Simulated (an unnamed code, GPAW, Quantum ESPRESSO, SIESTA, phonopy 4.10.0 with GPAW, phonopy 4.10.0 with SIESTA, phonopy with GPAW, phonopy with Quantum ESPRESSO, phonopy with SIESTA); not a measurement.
# Germanium (Fd-3m): bases and programs for finite displacements, part 2 of 3

Wanted: supercells of Germanium (Fd-3m) of one size, with several sources of forces.

Quantum ESPRESSO 7.5; DFT LDA, scalar-relativistic, plane waves, JTH PAW pseudopotentials (first level; the others are named where they enter).

So far, highest frequency (cm⁻¹): step 5 (from forces to phonons, Quantum ESPRESSO LDA (own cell)) 288.

## 8. From forces to phonons, GPAW LDA (own cell)

Level of this step: DFT LDA, scalar-relativistic, plane waves, GPAW PAW setups (phonopy 4.10.0 with GPAW).

The input, phonons.py:

```python
import numpy as np
import phonopy

ph = phonopy.load('phonopy_disp.yaml', produce_fc=False, is_nac=False)
f = np.load('forces.npy')
ph.forces = f - f.mean(axis=1, keepdims=True)
ph.produce_force_constants()
ph.symmetrize_force_constants()
ph.run_mesh([2, 2, 2], is_gamma_center=True)
for q, w, x in zip(ph.mesh.qpoints, ph.mesh.weights, ph.mesh.frequencies):
    print('q', np.round(q, 4), 'weight', w, 'THz', np.round(x, 3))
ph.run_mesh([15, 15, 15], is_gamma_center=True)
ph.run_thermal_properties(temperatures=[100, 300], cutoff_frequency=0.05)
for t, F, S, C in zip(*ph.thermal_properties.thermal_properties):
    print(f'T {t:.0f} K  F {F:.3f} kJ/mol  S {S:.3f} J/K/mol  Cv {C:.3f} J/K/mol')
```

Launch:

```bash
$ python phonons.py
```

The program printed:

```text
q [0. 0. 0.] weight 1 THz [-0.     0.     0.     8.727  8.727  8.727]
q [-0.5  0.   0. ] weight 4 THz [1.747 1.747 6.477 7.144 8.494 8.494]
q [-0.5 -0.5  0. ] weight 3 THz [2.18  2.18  7.084 7.084 8.065 8.065]
T 100 K  F 5.892 kJ/mol  S 22.703 J/K/mol  Cv 27.980 J/K/mol
T 300 K  F -3.340 kJ/mol  S 65.167 J/K/mol  Cv 45.929 J/K/mol
```

Worked out from the results:

- mean frequency: 190.1 cm⁻¹
- Debye temperature (second moment): 392 K
- logarithmic mean frequency: 159.9 cm⁻¹
- highest optical zone-centre mode (no LO-TO term): 291.1 cm⁻¹
- lowest optical zone-centre mode: 291.1 cm⁻¹
- lowest mode on the q mesh (acoustic ones at the zone centre apart): 58.29 cm⁻¹
- zero-point energy per atom: 35.36 meV
- heat capacity at 300 K: 22.97 J/(mol atoms K)
- vibrational entropy at 300 K: 32.60 J/(mol atoms K)

No LO-TO term; unit eigenvectors of the mass-weighted matrix. Modes at Γ:

```
mode  frequency (cm⁻¹)  symmetry
   1               0.0       T1u
   2               0.0       T1u
   3               0.0       T1u
   4             291.1       T2g
   5             291.1       T2g
   6             291.1       T2g
```

Frequencies (cm⁻¹) at each irreducible wavevector; negative means imaginary. Frequencies by wavevector:

```
q (fractions)  star  mode 1  mode 2  mode 3  mode 4  mode 5  mode 6
        0 0 0     1       0       0       0   291.1   291.1   291.1
     -0.5 0 0     4   58.29   58.29     216   238.3   283.3   283.3
  -0.5 -0.5 0     3   72.73   72.73   236.3   236.3     269     269
```

Phonopy, no LO-TO term. The phonon branches at the labelled points (cm⁻¹):

```
    point  branch 1  branch 2  branch 3  branch 4  branch 5  branch 6
        Γ         0         0         0       291       291       291
  halfway        49        49       135       282       282       284
        X        73        73       236       236       269       269
  halfway        72        91       230       233       270       272
        U        69       121       214       229       273       277
jump to K        69       121       214       229       273       277
  halfway        46        76       136       275       284       286
        Γ         0         0         0       291       291       291
  halfway        40        40       123       281       287       287
        L        58        58       216       238       283       283
  halfway        68       106       206       235       279       281
        W       106       106       218       218       275       275
  halfway        90        90       228       228       273       273
        X        73        73       236       236       269       269
```

The phonon branches as a text plot (rows in cm⁻¹):

```
    285 |********           ***************************
    273 |        ************  **            **        **********
    261 |          *          *                *
    249 |           *        *                  *
    237 |            **** ***                    *******       **
    224 |           *   **                              *******
    212 |          *     *                       *****  **
    200 |                 **                    *     **
    188 |         *         **
    176 |        *                             *
    164 |                     *               *
    152 |       *              *
    139 |      *                *            *
    127 |                 ***               *
    115 |     *          *   *   *                     ***
    103 |               *     *            *          *   ***
     91 |    *         *       *  *                  *   *   **
     79 |             *         *  *      *         *  **      **
     67 |   *    ************            *        ** **
     55 |      **            *** *  *         *******
     42 |  *  *                 ***     *   **
     30 |   **                    ** **   **
     18 | **                        *   **
      6 |**                          ***
         Γ           X  U|K            Γ         L        W     X
```

Harmonic thermodynamic functions per atom, summed by phonopy over a mesh off the zone centre; melting is ignored. Thermodynamic functions:

```
T (K)  F_vib (meV/atom)  S (J/mol-atom/K)  C_V (J/mol-atom/K)
    0             35.36                 0                   0
   50             34.58             4.334               6.855
  100             30.52             11.37               13.99
  200             12.05             23.67               20.88
  300            -17.35              32.6               22.97
  400            -54.78             39.34                23.8
  500            -98.42              44.7                24.2
  600            -147.1             49.13               24.42
  700              -200              52.9               24.56
  800            -256.6             56.19               24.65
  900            -316.4              59.1               24.71
 1000              -379              61.7               24.75
```

The highest mode goes from 288 cm⁻¹ in the first level to 291 cm⁻¹, in a cell 0.2 % larger.

## 9. Side by side: Quantum ESPRESSO LDA JTH PAW 50 (own cell) and GPAW LDA 600 (own cell)

Modes are matched by rank at each shared wavevector, so modes of unlike symmetry can be paired where their order differs.

Worked out from the results:

```yaml
root_mean_square_difference: 2.18 cm⁻¹
largest_difference: 3.53 cm⁻¹
root_mean_square_difference_on_the_path: 1.8 cm⁻¹
largest_difference_on_the_path: 3.6 cm⁻¹
```

The 12 of 15 modes that differ most. Frequencies side by side:

```
q (reciprocal lattice)  mode  Quantum ESPRESSO LDA JTH PAW 50 (own cell) (cm⁻¹)  GPAW LDA 600 (own cell) (cm⁻¹)
                 0 0 0     4                                              287.6                           291.1
                 0 0 0     5                                              287.6                           291.1
                 0 0 0     6                                              287.6                           291.1
              -0.5 0 0     1                                              58.68                           58.29
              -0.5 0 0     3                                              214.8                             216
              -0.5 0 0     4                                              235.8                           238.3
              -0.5 0 0     5                                              280.8                           283.3
              -0.5 0 0     6                                              280.8                           283.3
           -0.5 -0.5 0     3                                              234.6                           236.3
           -0.5 -0.5 0     4                                              234.6                           236.3
           -0.5 -0.5 0     5                                              267.1                             269
           -0.5 -0.5 0     6                                              267.1                             269
```

Lines: Quantum ESPRESSO LDA JTH PAW 50 (own cell). The phonon branches at the labelled points (cm⁻¹):

```
  point  branch 1  branch 2  branch 3  branch 4  branch 5  branch 6
      Γ         0         0         0       288       288       288
halfway        49        49       134       279       279       281
      X        73        73       235       235       267       267
halfway        72        92       228       231       268       270
      U        70       120       213       227       271       275
      K        70       120       213       227       271       275
halfway        46        75       135       272       282       283
      Γ         0         0         0       288       288       288
halfway        40        40       122       278       284       284
      L        59        59       215       236       281       281
halfway        68       106       205       233       277       278
      W       106       106       217       217       273       273
halfway        90        90       226       226       270       270
      X        73        73       235       235       267       267
```

The same for GPAW LDA 600 (own cell):

```
point  branch 1  branch 2  branch 3  branch 4  branch 5  branch 6
    Γ         0         0         0       291       291       291
    X        73        73       236       236       269       269
    U        69       121       214       229       273       277
    K        69       121       214       229       273       277
    Γ         0         0         0       291       291       291
    L        58        58       216       238       283       283
    W       106       106       218       218       275       275
    X        73        73       236       236       269       269
```

The first set of phonon branches as a text plot (rows in cm⁻¹):

```
    285 |*******              ************************
    273 |       **************  **          ***      ************
    261 |         **          **               *
    249 |           *        *                  *
    237 |            ***    *                    ******        **
    224 |           *  *****                           ***  ***
    212 |          *     *                       *****   ***
    200 |                 **                          ***
    188 |         *         *                   *
    176 |        *           *                 *
    164 |                     *               *
    152 |       *              *
    139 |      *                *            *
    127 |                 ***               *
    115 |     *          *   *   *                     ***
    103 |               *     *            *          *   ***
     91 |    *         *       *  *                  *   *   **
     79 |            **         *  *      *         *  **      **
     67 |   *    **** ********           *        ** **
     55 |      **             ** *  *         *******
     42 |  *  *                 ***     *   **
     30 |   **                    ** **   **
     18 | **                        *   **
      6 |**                          ***
         Γ           X   K             Γ         L        W     X
```

Differences on the mesh leave out the acoustic modes at Γ and count each listed wavevector once.

The largest difference on the solved modes is 3.5 cm⁻¹, 1.2 % of the first level's highest frequency, between 288 and 291 cm⁻¹ as paired by rank.

## 10. The level's own cell, SIESTA LDA DZP

A level has its own equilibrium cell, which is sought here; levels that aren't relaxed below take the first one's cell. Strictly confined atomic orbitals (DZP) keep the basis small; forces then carry an error of the basis and a ripple from the real-space grid.

This step: DFT LDA, numerical atomic orbitals (DZP), PseudoDojo norm-conserving pseudopotentials converted to PSML (SIESTA 5.4.2).

The input, relax.py:

```python
import os
import numpy as np
from ase.io import read, write
from ase.units import Rydberg
from ase.calculators.siesta import Siesta
from ase.calculators.siesta.parameters import Species
from ase.constraints import FixSymmetry
from ase.optimize import BFGS
from ase.filters import FrechetCellFilter

def calculator(label):
    return Siesta(label='siesta', directory=label, command='mpirun -n 4 siesta < PREFIX.fdf > PREFIX.out', xc='PW92', basis_set='DZP',
                  energy_shift=0.005 * Rydberg, mesh_cutoff=800 * Rydberg, spin='non-polarized', pseudo_path=os.path.abspath('pseudo'), symlink_pseudos=True,
                  species=[Species(symbol=e, basis_set='DZP', pseudopotential=e + '.psml') for e in ['Ge']],
                  fdf_arguments={'kgrid.MonkhorstPack': ['14 0 0 0.0', '0 14 0 0.0', '0 0 14 0.0'], 'SCF.DM.Tolerance': 1e-6, 'MaxSCFIterations': 200, 'SCF.MustConverge': True,
                                 'ElectronicTemperature': '0.1 eV', 'SCF.Mixer.Weight': 0.2, 'SCF.Mixer.History': 8, 'Diag.ParallelOverK': True,
                                 'Grid.CellSampling': ['0.5 0.5 0.0', '0.5 0.0 0.5', '0.0 0.5 0.5']})

atoms = read('POSCAR')
atoms.set_constraint(FixSymmetry(atoms, symprec=1e-3))
atoms.calc = calculator('relax')
opt = BFGS(FrechetCellFilter(atoms), trajectory='relax.traj')
if not opt.run(fmax=0.002, steps=80):
    raise RuntimeError('relaxation not converged')
print('cell', atoms.cell.cellpar().round(4), 'volume per atom', round(atoms.get_volume() / len(atoms), 4))
```

The input, POSCAR:

```
Ge
 1.0000000000000000
     0.0000000000000000    2.8141506999999990    2.8141506999999990
     2.8141506999999990    0.0000000000000000    2.8141506999999986
     2.8141506999999990    2.8141506999999981    0.0000000000000000
 Ge 
   2
Direct
  0.0000000000000000  0.0000000000000000 -0.0000000000000000
  0.2500000000000000  0.2500000000000000  0.2500000000000000
```

Launch:

```bash
$ python relax.py
```

The program printed:

```text
[clock times left out]
Step          Energy          fmax
BFGS:    0    -4855.009871        0.160377
BFGS:    1    -4855.010849        0.125105
BFGS:    2    -4855.012373        0.002604
BFGS:    3    -4855.012375        0.000002
cell [ 4.0009  4.0009  4.0009 60.     60.     60.    ] volume per atom 22.6434
```

Hardware: 4 MPI ranks of Intel Xeon at 2.70GHz, shared host.

Relaxation path:

```
step  energy less that of the first step (eV)  largest force (eV/Å)  volume (Å³)
   1                                   0.0000                0.0004        44.57
   2                                  -0.0010                0.0004        44.73
   3                                  -0.0025                0.0002        45.27
   4                                  -0.0025                0.0002        45.29
```

```
conventional cell, symmetrised  before  after  change
                         a (Å)   5.628  5.658  +0.5 %
                         b (Å)   5.628  5.658  +0.5 %
                         c (Å)   5.628  5.658  +0.5 %
              volume (Å³/atom)   22.29  22.64  +1.6 %
```

Final coordinates:

```cif
data_structure
_symmetry_space_group_name_H-M 'P 1'
_symmetry_Int_Tables_number 1
_cell_length_a 4.0009
_cell_length_b 4.0009
_cell_length_c 4.0009
_cell_angle_alpha 60.000
_cell_angle_beta 60.000
_cell_angle_gamma 60.000
_cell_volume 45.29
loop_
_atom_site_label
_atom_site_type_symbol
_atom_site_fract_x
_atom_site_fract_y
_atom_site_fract_z
_atom_site_occupancy
Ge1 Ge 0.00000 0.00000 0.00000 1
Ge2 Ge 0.25000 0.25000 0.25000 1
```

Worked out from the results:

* volume per atom: 22.64 Å³

Its volume is 1.6 % above that of the first level.

## 11. Displaced cells, SIESTA LDA DZP (own cell)

The input, forces.py:

```python
import os
import numpy as np
from ase.io import read, write
from ase.units import Rydberg
from ase.calculators.siesta import Siesta
from ase.calculators.siesta.parameters import Species
from glob import glob

def calculator(label):
    return Siesta(label='siesta', directory=label, command='mpirun -n 4 siesta < PREFIX.fdf > PREFIX.out', xc='PW92', basis_set='DZP',
                  energy_shift=0.005 * Rydberg, mesh_cutoff=800 * Rydberg, spin='non-polarized', pseudo_path=os.path.abspath('pseudo'), symlink_pseudos=True,
                  species=[Species(symbol=e, basis_set='DZP', pseudopotential=e + '.psml') for e in ['Ge']],
                  fdf_arguments={'kgrid.MonkhorstPack': ['6 0 0 0.0', '0 6 0 0.0', '0 0 6 0.0'], 'SCF.DM.Tolerance': 1e-6, 'MaxSCFIterations': 200, 'SCF.MustConverge': True,
                                 'ElectronicTemperature': '0.1 eV', 'SCF.Mixer.Weight': 0.2, 'SCF.Mixer.History': 8, 'Diag.ParallelOverK': True,
                                 'Grid.CellSampling': ['0.5 0.5 0.0', '0.5 0.0 0.5', '0.0 0.5 0.5']})

forces = []
for name in sorted(glob('POSCAR-*')):
    atoms = read(name, format='vasp')
    atoms.calc = calculator(name.replace('POSCAR', 'disp'))
    forces.append(atoms.get_forces())
    print(name, 'energy', round(atoms.get_potential_energy(), 6), 'eV  largest force', round(float(abs(forces[-1]).max()), 5), 'eV/A', flush=True)
np.save('forces.npy', np.array(forces))
```

The input, POSCAR:

```
Ge
 1.0000000000000000
     0.0000000000000000    2.8290913999999989    2.8290914000000003
     2.8290913999999989    0.0000000000000000    2.8290913999999998
     2.8290913999999994    2.8290913999999994    0.0000000000000000
 Ge 
   2
Direct
  0.0000000000000000  0.0000000000000000  0.0000000000000000
  0.2500000000000000  0.2500000000000000  0.2500000000000000
```

The input, displace.py:

```python
import phonopy
from phonopy.interface.calculator import read_crystal_structure, write_supercells_with_displacements

cell, info = read_crystal_structure('POSCAR', interface_mode='vasp')
ph = phonopy.Phonopy(cell, supercell_matrix=[2, 2, 2], primitive_matrix='P')
ph.generate_displacements(distance=0.02)
write_supercells_with_displacements('vasp', ph.supercell, ph.supercells_with_displacements)
ph.save('phonopy_disp.yaml')
print(len(ph.supercells_with_displacements), 'displaced supercells of', len(ph.supercell), 'atoms')
```

Launch:

```bash
$ python displace.py
$ python forces.py
```

The program printed:

```text
POSCAR-001 energy -38840.068937 eV  largest force 0.17124 eV/A
```

Hardware: 4 MPI ranks.

Worked out from the results:

* net force left over, by displaced cell: 6.20e-4 eV/Å

The largest force component is 0.17 eV/Å.

## 12. From forces to phonons, SIESTA LDA DZP (own cell)

phonons.py is that of step 8.

Launch:

```bash
$ python phonons.py
```

The program printed:

```text
q [0. 0. 0.] weight 1 THz [-0.    -0.     0.     8.653  8.653  8.653]
q [-0.5  0.   0. ] weight 4 THz [1.915 1.915 6.439 7.278 8.597 8.597]
q [-0.5 -0.5  0. ] weight 3 THz [2.159 2.159 7.074 7.074 8.205 8.205]
T 100 K  F 6.004 kJ/mol  S 22.054 J/K/mol  Cv 27.755 J/K/mol
T 300 K  F -3.076 kJ/mol  S 64.358 J/K/mol  Cv 45.865 J/K/mol
```

Worked out from the results:

| Property | Result |
| --- | --- |
| mean frequency | 192.1 cm⁻¹ |
| Debye temperature (second moment) | 395 K |
| logarithmic mean frequency | 162.6 cm⁻¹ |
| highest optical zone-centre mode (no LO-TO term) | 288.6 cm⁻¹ |
| lowest optical zone-centre mode | 288.6 cm⁻¹ |
| lowest mode on the q mesh (acoustic ones at the zone centre apart) | 63.86 cm⁻¹ |
| zero-point energy per atom | 35.72 meV |
| heat capacity at 300 K | 22.94 J/(mol atoms K) |
| vibrational entropy at 300 K | 32.20 J/(mol atoms K) |

No LO-TO term; unit eigenvectors of the mass-weighted matrix. Modes at Γ:

```
mode  frequency (cm⁻¹)  symmetry
   1               0.0       T1u
   2               0.0       T1u
   3               0.0       T1u
   4             288.6       T2g
   5             288.6       T2g
   6             288.6       T2g
```

Frequencies (cm⁻¹) at each irreducible wavevector; negative means imaginary. Frequencies by wavevector:

```
q (fractions)  star  mode 1  mode 2  mode 3  mode 4  mode 5  mode 6
        0 0 0     1       0       0       0   288.6   288.6   288.6
     -0.5 0 0     4   63.86   63.86   214.8   242.8   286.8   286.8
  -0.5 -0.5 0     3   72.03   72.03     236     236   273.7   273.7
```

The highest mode goes from 287.6 cm⁻¹ in the first level to 288.7 cm⁻¹, in a cell 1.6 % larger.

(Part 2 of 3 ends here.)

[Host names and launcher messages were left out of these logs when they were recorded.]

[Logs are printed without paths, hosts, clocks, repeated set-up lines and the standing remarks that a program may print on its own settings, such as how far it seeks lower states.]

[Hosts, paths, dates, database ids (printed as entryN), source tags and the programs' standing remarks are cut or masked in the printed files.]
